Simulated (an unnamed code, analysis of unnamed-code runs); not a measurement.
# The vacancy V_F (F centre) in LiF (Fm-3m) at charge 0, part 2 of 2

How does the lattice of LiF (Fm-3m) respond to V_F (F centre) at charge 0, and which states lie at the filling edge? The model is a cell of 64 host atoms with 1 F taken out.

unnamed code; plane-wave PAW DFT, r2SCAN; relaxation and single points of a defect supercell.

So far: The starting structure; Relaxation, r2SCAN.

### Step 3. Levels and charges at this geometry

Level of this step: plane-wave PAW DFT, r2SCAN; single point of a neutral defect supercell on the structure relaxed with r2SCAN (unnamed code).

This run also reports how far each state near the gap is spread, and the spin density at the nuclei.

q0_M1.point/input.yaml

```yaml
crystal:
  checkpoint: "../q0_M1.relax_smeared.run"
  host: checkpoint
basis:
  ecutwfc: 500
  xc_grid: 2
hamiltonian:
  xc: r2scan
kpoints:
  mp_grid: { grid: [1, 1, 1] }
magnetization:
  spin_polarized: true
  initial_magnetization: 1
  spin_locking: { lock_magnetization: hard }
scf:
  occupations: { method: fermi_dirac, width: 0.01 }
  max_iter: 60
output:
  forces: true
  eigenvalues: true
  charged_corrections:
    epsilon: 2.09
    static_epsilon: 9.0
    defect_position: [0.25, 0.5, 0.5]
  eigenstates: { localisation: true }
  populations: true
  efg: {}
checkpoint:
  read: "../q0_M1.relax_smeared.run"
  write: "../q0_M1.point.run"
  compress: false
  write_wavefunctions: false
  write_every: 100000
```

Launch:

```console
> dft run input.yaml --threads 4 --pin off --max-ram 14131MiB --backend cpu --events-out ev --progress --plain --runs-dir out
```

Numbers of over 12 decimals in the logs are rounded to 6 here.

What it wrote:

```text
[...]
Warning: at least one further symmetry operation maps every atom of the structure, as the run holds it, onto an atom to within 3.11e-5 (fractional), and is not used: no operation is sought that the atoms, as the run holds them, miss by more than 2.00e-5, [...]
[...]
crystal.checkpoint: the structure is that of <dir>, a `relax` run, at its step 5: its result, under r2scan at a charge of 0 e; 63 atoms read, 0 with a starting moment; crystal.structure_sha256 for this input is
[...]
Crystal: 63 atoms, lattice volume = 508.030 Å³
Basis set: ecut = 500 eV, 12965 PW (Γ), exchange–correlation on 120×120×120 points (8 copies of the dense FFT grid, shifted against one another)
Bands: 220, of which v1, the nominal top of the filled ones, is band 157 counted from 1 (156 counted from 0)
Symmetry: 1 space group operations
[...]
k-points: 1
[...]
Stability of the state it starts from, as read at its close in the collinear treatment: not read, because the mixer in use, unlike msr1, does not test its closes by its own steps (another_mixer); its run was given moments
Starting moments: Σ|m| = 1 μB on 63 of 63 sites; this step starts from the density that it was given
[...]
SCF iter   1: F=—  HF=-31772.105606 eV  |F-HF|=—  |Δ(HF+E_count)|=         —  Δρ=9.35e-7 (↑9.35e-7 ↓9.26e-7)  dr2=8.62e-9  dr2_τ=3.62e-10  dr2_m=7.27e-12  M=1.000 μB ∫|m|=1.020 μB  β_m=1.20  ethr=8.71e-12  ⟨swp⟩=3.5  Hψ=1046  notcnv=0
[...]
SCF iter   2: F=-31772.105606 eV  HF=-31772.105606 eV  |F-HF|=2.58e-9  |Δ(HF+E_count)|=   2.57e-9  Δρ=6.93e-7 (↑6.91e-7 ↓6.93e-7)  dr2=5.13e-9  dr2_τ=2.00e-10  dr2_m=3.40e-13  M=1.000 μB ∫|m|=1.020 μB  ethr=2.75e-12  ⟨swp⟩=2.0  Hψ=728  notcnv=0
SCF 1 converged in 2 iterations: F = -31772.105606 eV  dr2 = 5.13e-9
[...]
this state was not tested for a lower state beside it, because the mixer in use, unlike msr1, does not test its closes by its own steps (another_mixer; see scf.mixing.algorithm and scf.lower_state_search)
SCF converged after 2 iterations
Magnetization: 1.0000 μB (157.0000 up, 156.0000 down)
Absolute magnetization: 1.0206 μB (∫|ρ↑−ρ↓|, with the PAW one-centre terms)
[...]
Per-site moments (μB) at R_I (Å): [(4.966703260387153e-5, 0.821959), (6.616206696361428e-5, 0.822231), (0.000283739, 0.819344), [... 60 left out ...]
Free energy (F): -31772.105606 eV
[...]
Internal energy: -31772.105606 eV  (E = F + TS)
E sigma→0 (E₀):  -31772.105606 eV
Fermi energy:    7.725022 (↑ 8.878273, ↓ 4.579669) eV
[...]
--- Forces (eV/Å), atoms counted from 1 ---
  atom   1  Li     0.00005320    -0.00048806     0.00023594
  atom   2  Li     0.00096005     0.00056207     0.00069853
  [... 9 atoms left out ...]
  atom  12  Li     0.00003817     0.00451305    -0.00023283
  [... 6 atoms left out ...]
  atom  19  Li     0.00031233     0.00005492     0.00449937
  [... 4 atoms left out ...]
  atom  24  F      0.00004797     0.00318780    -0.00321221
  atom  25  Li     0.00435994    -0.00025200    -0.00001481
  [... 1 atom left out ...]
  atom  27  Li     0.00002987    -0.00048277    -0.00431766
  atom  28  Li     0.00023303    -0.00445409     0.00001058
  [... 23 atoms left out ...]
  atom  52  F      0.00296938     0.00017465    -0.00316679
  [... 3 atoms left out ...]
  atom  56  Li    -0.00444523    -0.00010786    -0.00019574
  [... 3 atoms left out ...]
  atom  60  F      0.00301637     0.00009838     0.00295301
  atom  61  F      0.00305635     0.00326207    -0.00010615
  [... 2 atoms left out ...]
  max |Σ_I F_I| component: 2.13e-4 eV/Å
--- PAW observables at the nuclei: V_zz in 10²¹ V/m², potentials from the cell's mean, atoms counted from 1 ---
  [... 22 lines on atoms farther from the defect left out ...]
  atom  12  Li V_zz =    -0.027397   η = 0.0018   by run symmetry: allowed
            electrostatic potential = -167.438090 V   contact ρ = 94.064312 e/Å³   contact ρ_s (e/Å³): all electrons +0.147052, valence +0.138233
  [... 12 lines on atoms farther from the defect left out ...]
  atom  19  Li V_zz =    -0.027357   η = 0.0008   by run symmetry: allowed
[...]
atom  24  F  V_zz =    +0.167056   η = 0.6300   by run symmetry: allowed
[...]
atom  25  Li V_zz =    -0.027478   η = 0.0014   by run symmetry: allowed
[...]
atom  27  Li V_zz =    -0.027364   η = 0.0023   by run symmetry: allowed
[...]
atom  28  Li V_zz =    -0.027312   η = 0.0020   by run symmetry: allowed
[...]
atom  52  F  V_zz =    +0.167187   η = 0.6278   by run symmetry: allowed
[...]
atom  56  Li V_zz =    -0.027250   η = 0.0012   by run symmetry: allowed
[...]
atom  60  F  V_zz =    +0.166804   η = 0.6326   by run symmetry: allowed
[...]
atom  61  F  V_zz =    +0.166925   η = 0.6322   by run symmetry: allowed
[...]
--- Band table (eV) ---
[...]
--- Löwdin populations: 63 sites ---
  site symbol       q [e]    m [muB]
     0     Li      2.2069     0.0012
     1     Li      2.2066     0.0011
  [... 9 atoms left out ...]
    11     Li      2.2789     0.0969
  [... 6 atoms left out ...]
    18     Li      2.2788     0.0969
  [... 4 atoms left out ...]
    23      F      7.7437     0.0091
    24     Li      2.2789     0.0969
  [... 1 atom left out ...]
    26     Li      2.2789     0.0969
    27     Li      2.2788     0.0969
  [... 23 atoms left out ...]
    51      F      7.7437     0.0091
  [... 3 atoms left out ...]
    55     Li      2.2788     0.0969
  [... 3 atoms left out ...]
    59      F      7.7437     0.0091
    60      F      7.7437     0.0091
  [... 2 atoms left out ...]
  spilling = 0.006116 (of n_electrons = 313.000000)
```

Wall time 20 s (4 threads of Arm Neoverse V2, shared host); peak memory 1.1 GiB.

From eigenstates.tsv, first k-point; energies on the run's zero. The participation number counts the atoms that a state is spread over, of 63; bands count from 0.

```
spin  band  energy (eV)  occupation  participation  largest share on  share
down   150        0.210        1.00           18.9               F61   0.06
down   151        0.210        1.00           18.9               F45   0.06
down   152        0.210        1.00           17.6                F8   0.06
down   153        0.421        1.00           32.8                F5   0.04
down   154        0.421        1.00           32.9               F15   0.04
down   155        0.421        1.00           32.9               F13   0.04
down   156        8.727        0.00           10.5              Li12   0.12
down   157       11.112        0.00           59.9               F15   0.02
down   158       12.486        0.00           55.5              Li34   0.02
down   159       12.486        0.00           47.5                F6   0.03
down   160       12.486        0.00           56.6              Li10   0.02
  up   151        0.202        1.00           17.5               F53   0.08
  up   152        0.202        1.00           17.5               F55   0.06
  up   153        0.415        1.00           32.7                F5   0.04
  up   154        0.415        1.00           32.8               F54   0.04
  up   155        0.415        1.00           32.7               F13   0.04
  up   156        6.723        1.00            9.2              Li12   0.13
  up   157       11.034        0.00           61.1               F15   0.02
  up   158       12.117        0.00           16.1              Li25   0.13
  up   159       12.117        0.00           17.3              Li19   0.10
  up   160       12.117        0.00           16.7              Li12   0.11
  up   161       12.476        0.00           55.4              Li19   0.02
```

Under r2SCAN at the zone centre alone, the highest filled state is spin up, spread over 9 of 63 atoms, and the lowest empty one, 2.00 eV above it, is spin down, spread over 11 of 63 atoms.

Löwdin populations of the atoms near the centre, and their excess over far atoms of the same element, which can also hold differences between inequivalent host sites (the log counts sites from 0):

```
atom  distance from the centre (Å)  electrons  excess
Li56                          2.03      2.279   0.072
Li28                          2.03      2.279   0.072
Li19                          2.04      2.279   0.072
Li27                          2.04      2.279   0.072
Li12                          2.04      2.279   0.072
Li25                          2.04      2.279   0.072
 F61                          2.83      7.744   0.002
 F52                          2.83      7.744   0.002
```

The atoms' spheres hold 0.20 of the 1 μB, none over 0.02 μB.

Isotropic hyperfine couplings from the contact spin densities (Fermi contact term with core polarisation, no dipolar part), the largest:

```
atom  isotope  distance from the centre (Å)  contact spin density (e/Å³)  A (MHz)
 F14      19F                          2.84                        0.199    123.8
 F29      19F                          2.83                        0.198    123.8
 F16      19F                          2.83                        0.198    123.8
 F30      19F                          2.83                        0.198    123.7
  F8      19F                          2.83                        0.198    123.7
 F24      19F                          2.83                        0.198    123.7
 F31      19F                          2.83                        0.198    123.7
 F21      19F                          2.83                        0.198    123.7
 F61      19F                          2.83                        0.198    123.7
 F52      19F                          2.83                        0.198    123.7
```

From the caveats of place-levels on the r2SCAN run of this state at the zone centre alone, each cut to its opening words:

- charge 0 (1 μB): its only k-point is the zone centre, where a defect's energies can be off by tenths of an eV or more
- charge 0 (1 μB): flagged: stability check not made

### Step 4. Results

| Property | Result |
| --- | --- |
| charge | 0 |
| total moment | 1.00 μB, locked in the input |
| energy gained in the first finished relaxation of this state as set up | 0.42 eV, from the randomly displaced start |
| largest displacement from the ideal sites | 0.04 Å |
| atoms nearest to the centre | Li 2.03, Li 2.03, Li 2.04, Li 2.04, Li 2.04, Li 2.04 Å |
| highest filled state at the first k-point | spin up, spread over 9 of 63 atoms |
| lowest empty state at the first k-point | 2.00 eV above it, spin down, spread over 11 of 63 atoms |
| largest contact hyperfine coupling | 124 MHz (19F, F14) |

At charge 0 the cell relaxes by 0.42 eV from its start (a figure that depends in part on that start) in its first finished relaxation; after the last one (r2SCAN) atoms stand up to 0.04 Å from the ideal sites; at the first k-point the highest filled state is spread over 9 of 63 atoms and the lowest empty one lies 2.00 eV above it. place-levels (r2SCAN) holds charge 0 at 1 μB, and puts (+1/0) at 6.55 eV and (0/−1) at 8.19 eV above the valence top, with a gap of 10.33 eV. The energy fell by 0.419 eV from the randomly displaced start; against the sites as typed, Li56 ends farthest off, by 0.04 Å, once the mean shift is taken out. Limits: sampling at the zone centre alone can move energies of charged and open-shell states by tenths of an eV or more in cells of this size; the images are only 8.0 Å apart; r2SCAN makes the gap too small and tends to spread out bound carriers.

[Logs are printed without paths, hosts, clocks, repeated set-up lines and the standing remarks that a program may print on its own settings, such as how far it seeks lower states.]

[Hosts, paths, dates, database ids (printed as entryN), source tags and the programs' standing remarks are cut or masked in the printed files.]

[A defect's name tells the site on which it was built; relaxed atoms can leave that site.]

[For some hosts the program warned that the k-mesh of the response run may be too coarse for force constants and the static dielectric constant; such warnings are not shown here.]
